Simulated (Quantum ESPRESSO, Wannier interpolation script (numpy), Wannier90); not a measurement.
# Mo: Hall response at cheaper and tighter settings, part 2 of 2

Cheaper and tighter settings are run for Mo. Which results move, and what do they cost?

Quantum ESPRESSO and Wannier90; PBE, plane waves, spinors with spin–orbit coupling; Wannier interpolation.

So far, spin Hall conductivity: step 6 (interpolation on dense meshes) -251.

**9. Interpolation on dense meshes**

Level of this step: Wannier interpolation of PBE plane-wave DFT on spinors with spin-orbit coupling, PseudoDojo norm-conserving fully relativistic potentials; rigid bands, intrinsic parts (Wannier interpolation script (numpy)).

The same sums are made on Wannier90's model.

Contents of berry.in:

```
seed = w
model = wannier90
reduce_mesh = true
fermi_energy = 21.43306
temperature = 300
threads = 4
electrons = 6
meshes = 42 42 42  96 96 96  144 144 144
outer_window = 14.02 62.33
frozen_window = 14.02 24.43
l_leaves_out = 2  # p shells of the metals
broadening = 0.1
```

Started as:

```
$ python berry.py berry.in
```

What it wrote:

```text
Wannier interpolation of Berry-phase quantities

 bands 38, functions 18, k-points 216 (6 6 6), neighbours 12
 states in the outer window: 30 to 36; frozen: 4 to 12
 subspace: Omega_I = 16.4686 A^2 [...]; least singular value of the projections 5.23e-02; [...]; share on the trial orbitals 0.9799
 total spread 27.7936 A^2
   n      centre (A)                     spread (A^2)
   1    0.0000    0.0000    0.0000     2.2153
   2    0.0000    0.0000    0.0000     2.2153
   3    0.0000    0.0000    0.0000     2.2949
   4    0.0000    0.0000    0.0000     2.2949
   5    0.0000    0.0000    0.0000     2.2949
   6    0.0000    0.0000    0.0000     2.2949
[...]
sums are averaged over 96 operations of the point group (48 with time reversal)
 Fermi level of the model for 6 electrons at 300 K: 21.4826 eV (+50 meV from the typed one)
 model ready after 12 s

 anomalous Hall conductivity at the Fermi level (S/cm)
   mesh            T = 0: yz          zx          xy    |  T: yz          zx          xy       seconds   points summed
   42   42   42          0.0         0.0         0.0  |         0.0         0.0         0.0      36.1     74088
   96   96   96          0.0         0.0         0.0  |         0.0         0.0         0.0      16.3     31320
  144  144  144          0.0         0.0         0.0  |         0.0         0.0         0.0      39.6     89208
 mesh 42 42 42: spin Hall z:xy x:yz y:zx    -260.3    -260.3    -260.3; orbital    4638.1    4638.1    4638.1; Nernst   0.000   0.000   0.000
 mesh 96 96 96: spin Hall z:xy x:yz y:zx    -262.2    -262.2    -262.2; orbital    4640.1    4640.1    4640.1; Nernst   0.000   0.000   0.000
 mesh 144 144 144: spin Hall z:xy x:yz y:zx    -262.9    -262.9    -262.9; orbital    4638.8    4638.8    4638.8; Nernst   0.000   0.000   0.000
 largest part removed by the averaging on the shifted mesh 42 42 42 (noise of model and mesh): ahc 0, shc 4, ohc 55

 at the Fermi level, T = 300 K: states below 6.001, density of states 0.581 /eV a cell
[...]
plasma energies xx yy zz (eV):    8.483    8.483    8.483
[...]
spin Hall conductivity ((hbar/e) S/cm); rows current, columns field
   x         0.0        0.0        0.0
             0.0        0.0     -262.9
             0.0      262.9        0.0
   y         0.0        0.0      262.9
             0.0        0.0        0.0
          -262.9        0.0        0.0
   z         0.0     -262.9        0.0
           262.9        0.0        0.0
             0.0        0.0        0.0
 orbital (atom-centred) Hall conductivity ((hbar/e) S/cm); rows current, columns field
   x         0.0        0.0        0.0
             0.0        0.0     4638.8
             0.0    -4638.8        0.0
   y         0.0        0.0    -4638.8
             0.0        0.0        0.0
          4638.8        0.0        0.0
   z         0.0     4638.8        0.0
         -4638.8        0.0        0.0
             0.0        0.0        0.0
[...]
done after 104 s
```

Elapsed: 1.8 min, on 4 threads of Intel Xeon at 2.50GHz (Skylake/Cascade Lake), shared host; peak memory 0.33 GiB.

Counting electrons on the dense mesh moves the Fermi energy by +50 meV from the typed one; the mesh and smearing of the self-consistent run and the miss of the model all enter. All sums of the script use the moved value.

The model follows the run's bands within 1.5 eV of the Fermi energy to 9.4 meV r.m.s. and 43 meV at worst, inside the 50 and 400 meV that were set as limits.

On the meshes from coarse to fine the spin Hall component z:xy at 300 K reads -260, -262 and -263 (hbar/e) S/cm. The last step changes it by under 1 %, so at the Fermi energy the sum has settled for this model.

**10. The state with spin–orbit coupling, Quantum ESPRESSO**

The chain is run anew with the cutoff, the self-consistent mesh, the Wannier mesh and the top of the frozen window raised together, so their effects aren't told apart.

Contents of scf.in:

```
&control
  calculation = 'scf', prefix = 'w', outdir = './tmp', pseudo_dir = './pseudo'
/
&system
  ibrav = 0, nat = 1, ntyp = 1
  ecutwfc = 80
  occupations = 'smearing', smearing = 'fd', degauss = 0.003675
  nbnd = 29
  noncolin = .true., lspinorb = .true.
/
&electrons
  conv_thr = 1e-09, mixing_beta = 0.4, mixing_mode = 'plain', electron_maxstep = 100
/
CELL_PARAMETERS angstrom
 -1.57341500 1.57341500 1.57341500
 1.57341500 -1.57341500 1.57341500
 1.57341500 1.57341500 -1.57341500
ATOMIC_SPECIES
 Mo 1.0 Mo.upf
ATOMIC_POSITIONS crystal
 Mo 0.00000000 0.00000000 0.00000000
K_POINTS automatic
 12 12 12 0 0 0
```

Started as:

```
$ OMP_NUM_THREADS=1 mpirun -n 4 pw.x -nk 4 -in scf.in > scf.out
```

What it wrote:

```text
[excerpt: banner, timings and solver notes left out]
[banner, memory and clock lines left out]
     bravais-lattice index     =            0
     lattice parameter (alat)  =       5.1499  a.u.
     unit-cell volume          =     105.1445 (a.u.)^3
     number of atoms/cell      =            1
     number of atomic types    =            1
     number of electrons       =        14.00
     number of Kohn-Sham states=           29
[...]
The total energy is F=E-TS. E is the sum of the following terms:
     one-electron contribution =     -17.64937849 Ry
     hartree contribution      =      17.68806110 Ry
     xc contribution           =     -20.63844925 Ry
     ewald contribution        =    -119.94822844 Ry
     convergence has been achieved in   8 iterations
     XML data file, charge density, pseudopotentials, collected wavefunctions
                                        0.00s GPU  (     588 calls)
                                        0.00s GPU  (     588 calls)
[key lines of the parts left out:]
!    total energy              =    -140.54817116 Ry
the Fermi energy is    21.4187 ev
```

Wall time 41 s (4 MPI ranks); 2.7 min of CPU time.

Read from the output:

```yaml
fermi_energy: 21.42 eV
```

The run, held to time reversal, converged; its Fermi energy lies at 21.42 eV on this program's zero.

Against the run before, the free energy moves by -10 meV an atom.

**11. Wannier90**

Wannier90 is run for this member, with no localisation steps.

Contents of w.win:

```
num_wann = 18
num_bands = 38
exclude_bands = 1-8
dis_win_max = 62.16
dis_froz_max = 25.42
dis_num_iter = 100
dis_conv_tol = 1e-7
dis_mix_ratio = 0.8
num_iter = 0
conv_tol = 1e-6
conv_window = 4
num_print_cycles = 50
guiding_centres = true
spinors = true
spn_formatted = true
write_u_matrices = true
begin projections
f=0.000000,0.000000,0.000000:s;p;d
end projections
begin unit_cell_cart
ang
 -1.57341500 1.57341500 1.57341500
 1.57341500 -1.57341500 1.57341500
 1.57341500 1.57341500 -1.57341500
end unit_cell_cart
begin atoms_frac
Mo 0.00000000 0.00000000 0.00000000
end atoms_frac
mp_grid = 8 8 8
begin kpoints
 0.0000000000 0.0000000000 0.0000000000
 0.0000000000 0.0000000000 0.1250000000
 0.0000000000 0.0000000000 0.2500000000
 ... (the rest of the uniform mesh)
end kpoints
```

Started as:

```
$ OMP_NUM_THREADS=1 mpirun -n 4 wannier90.x w > wannier90.out
```

What it wrote:

```text
[excerpt: banners, tables of k-points and intermediate centres left out]
                                    SYSTEM
                                    ------
                              Lattice Vectors (Ang)
                    a_1    -1.573415   1.573415   1.573415
                    a_2     1.573415  -1.573415   1.573415
                    a_3     1.573415   1.573415  -1.573415
                   Unit Cell Volume:      15.58080  (Ang^3)
                        Reciprocal-Space Vectors (Ang^-1)
                    b_1    -0.000000   1.996671   1.996671
[...]
 All done: wannier90 exiting
```

Numbers from this step:

| Quantity | Value |
| --- | --- |
| gauge-invariant spread | 16.90 Å² |
| diagonal spread | 2.55e-4 Å² |
| off-diagonal spread | 11.82 Å² |
| total spread | 28.72 Å² |

Interpolated by postw90 (geninterp) along a path through the zone, the model misses the run's bands near the Fermi energy by 4.2 meV r.m.s. (17 meV at most).

**12. Sums over the zone**

The same sums are made on Wannier90's model.

Contents of berry.in:

```
seed = w
model = wannier90
reduce_mesh = true
fermi_energy = 21.41873
temperature = 300
threads = 4
electrons = 6
meshes = 48 48 48  96 96 96  144 144 144
outer_window = 14.02 62.16
frozen_window = 14.02 25.42
l_leaves_out = 2  # p shells of the metals
broadening = 0.1
```

Started as:

```
$ python berry.py berry.in
```

What it wrote:

```text
Wannier interpolation of Berry-phase quantities

 bands 38, functions 18, k-points 512 (8 8 8), neighbours 12
 states in the outer window: 30 to 36; frozen: 8 to 12
 subspace: Omega_I = 16.8959 A^2 [...]; least singular value of the projections 5.24e-02; [...]; share on the trial orbitals 0.9769
 total spread 28.7154 A^2
   n      centre (A)                     spread (A^2)
   1    0.0000    0.0000    0.0000     2.3301
   2    0.0000    0.0000    0.0000     2.3301
   3    0.0000    0.0000    0.0000     2.3696
   4    0.0000    0.0000    0.0000     2.3696
   5    0.0000    0.0000    0.0000     2.3696
   6    0.0000    0.0000    0.0000     2.3696
[...]
sums are averaged over 96 operations of the point group (48 with time reversal)
 Fermi level of the model for 6 electrons at 300 K: 21.4871 eV (+68 meV from the typed one)
 model ready after 20 s

 anomalous Hall conductivity at the Fermi level (S/cm)
   mesh            T = 0: yz          zx          xy    |  T: yz          zx          xy       seconds   points summed
   48   48   48          0.0         0.0         0.0  |         0.0         0.0         0.0      55.7    110592
   96   96   96          0.0         0.0         0.0  |         0.0         0.0         0.0      19.0     36864
  144  144  144          0.0         0.0         0.0  |         0.0         0.0         0.0      55.4     99840
 mesh 48 48 48: spin Hall z:xy x:yz y:zx    -267.3    -267.3    -267.3; orbital    4589.4    4589.4    4589.4; Nernst   0.000   0.000   0.000
 mesh 96 96 96: spin Hall z:xy x:yz y:zx    -265.6    -265.6    -265.6; orbital    4591.2    4591.2    4591.2; Nernst   0.000   0.000   0.000
 mesh 144 144 144: spin Hall z:xy x:yz y:zx    -266.3    -266.3    -266.3; orbital    4589.8    4589.8    4589.8; Nernst   0.000   0.000   0.000
 largest part removed by the averaging on the shifted mesh 48 48 48 (noise of model and mesh): ahc 0, shc 7, ohc 8

 at the Fermi level, T = 300 K: states below 6.001, density of states 0.581 /eV a cell
[...]
plasma energies xx yy zz (eV):    8.451    8.451    8.451
[...]
spin Hall conductivity ((hbar/e) S/cm); rows current, columns field
   x         0.0        0.0        0.0
             0.0        0.0     -266.3
             0.0      266.3        0.0
   y         0.0        0.0      266.3
             0.0        0.0        0.0
          -266.3        0.0        0.0
   z         0.0     -266.3        0.0
           266.3        0.0        0.0
             0.0        0.0        0.0
 orbital (atom-centred) Hall conductivity ((hbar/e) S/cm); rows current, columns field
   x         0.0        0.0        0.0
             0.0        0.0     4589.8
             0.0    -4589.8        0.0
   y         0.0        0.0    -4589.8
             0.0        0.0        0.0
          4589.8        0.0        0.0
   z         0.0     4589.8        0.0
         -4589.8        0.0        0.0
             0.0        0.0        0.0
[...]
done after 150 s
```

Elapsed: 2.5 min, on 4 threads; peak memory 0.71 GiB.

Counting electrons on the dense mesh moves the Fermi energy by +68 meV from the typed one; the mesh and smearing of the self-consistent run and the miss of the model all enter. All sums of the script use the moved value.

The model follows the run's bands within 1.5 eV of the Fermi energy to 4.2 meV r.m.s. and 17 meV at worst, inside the 50 and 400 meV that were set as limits.

On the meshes from coarse to fine the spin Hall component z:xy at 300 K reads -267, -266 and -266 (hbar/e) S/cm. The last step changes it by under 1 %, so at the Fermi energy the sum has settled for this model.

**13. The runs together**

| run | spin Hall conductivity ((hbar/e) S/cm) | miss along the path near the Fermi energy, r.m.s. (eV) |
| --- | --- | --- |
| 816.3 eV, SCF 8×8×8, Wannier 5×5×5 | -251 | 0.0486 |
| 925.2 eV, SCF 9×9×9, Wannier 6×6×6 | -263 | 0.0094 |
| 1088.5 eV, SCF 12×12×12, Wannier 8×8×8 | -266 | 0.0042 |

The runs together, line z:xy. The spin Hall conductivity, z:xy by shift of the Fermi energy, zero at the neutral filling; values in (hbar/e) S/cm:

| shift of the Fermi energy (eV) | 816.3 eV, SCF 8×8×8, Wannier 5×5×5 | 925.2 eV, SCF 9×9×9, Wannier 6×6×6 | 1088.5 eV, SCF 12×12×12, Wannier 8×8×8 |
| --- | --- | --- | --- |
| -1.50 | -347 | -287 | -282 |
| -1.40 | -361 | -357 | -346 |
| -1.35 | -340 | -334 | -329 |
| -1.25 | -370 | -354 | -353 |
| -1.20 | -398 | -383 | -382 |
| -1.10 | -417 | -418 | -417 |
| -1.00 | -395 | -404 | -403 |
| -0.95 | -382 | -393 | -392 |
| -0.85 | -362 | -372 | -372 |
| -0.75 | -345 | -356 | -356 |
| -0.70 | -338 | -349 | -350 |
| -0.60 | -322 | -336 | -337 |
| -0.55 | -312 | -327 | -329 |
| -0.45 | -293 | -307 | -310 |
| -0.35 | -280 | -292 | -296 |
| -0.30 | -274 | -286 | -290 |
| -0.20 | -265 | -277 | -281 |
| -0.10 | -258 | -269 | -273 |
| -0.05 | -254 | -266 | -270 |
| 0.00 | -251 | -263 | -266 |
| 0.05 | -248 | -260 | -263 |
| 0.10 | -245 | -257 | -260 |
| 0.20 | -235 | -249 | -250 |
| 0.30 | -225 | -239 | -238 |
| 0.35 | -221 | -234 | -232 |
| 0.45 | -214 | -226 | -222 |
| 0.55 | -209 | -220 | -215 |
| 0.60 | -206 | -216 | -211 |
| 0.70 | -202 | -211 | -205 |
| 0.75 | -200 | -209 | -202 |
| 0.85 | -196 | -203 | -195 |
| 0.95 | -187 | -194 | -187 |
| 1.00 | -182 | -190 | -182 |
| 1.10 | -176 | -177 | -170 |
| 1.20 | -156 | -179 | -170 |
| 1.25 | -112 | -157 | -146 |
| 1.35 | 78.1 | -15.7 | -8.8 |
| 1.40 | 130 | 93.2 | 102 |
| 1.50 | 95.5 | 176 | 193 |

**14. Summary of results**

| Property | Result |
| --- | --- |
| spin Hall conductivity z:xy, 816.3 eV, SCF 8×8×8, Wannier 5×5×5 | -251 (hbar/e) S/cm |
| spin Hall conductivity z:xy, 925.2 eV, SCF 9×9×9, Wannier 6×6×6 | -263 (hbar/e) S/cm |
| spin Hall conductivity z:xy, 1088.5 eV, SCF 12×12×12, Wannier 8×8×8 | -266 (hbar/e) S/cm |

What this shows: From the first to the last of the runs compared the spin Hall conductivity goes from -251 to -266 (hbar/e) S/cm; the last two runs agree within 2 %. Only the intrinsic part is computed; wherever there are carriers, scattering adds side-jump and skew parts of either sign.

[Logs and program files are shortened in this print: banners, set-up blocks, solver, clock and traceback lines can be left out without a mark of their own.]

[Logs are printed without paths, hosts, clocks, repeated set-up lines and the standing remarks that a program may print on its own settings, such as how far it seeks lower states.]

[Hosts, paths, dates, database ids (printed as entryN), source tags and the programs' standing remarks are cut or masked in the printed files.]

[Where a cell is said to come from a database of computed structures, the database is the Materials Project.]

[Lattice constants of own cells that a recipe calls measured were typed without a cited source.]

[This study's Quantum ESPRESSO runs used version 7.5.]
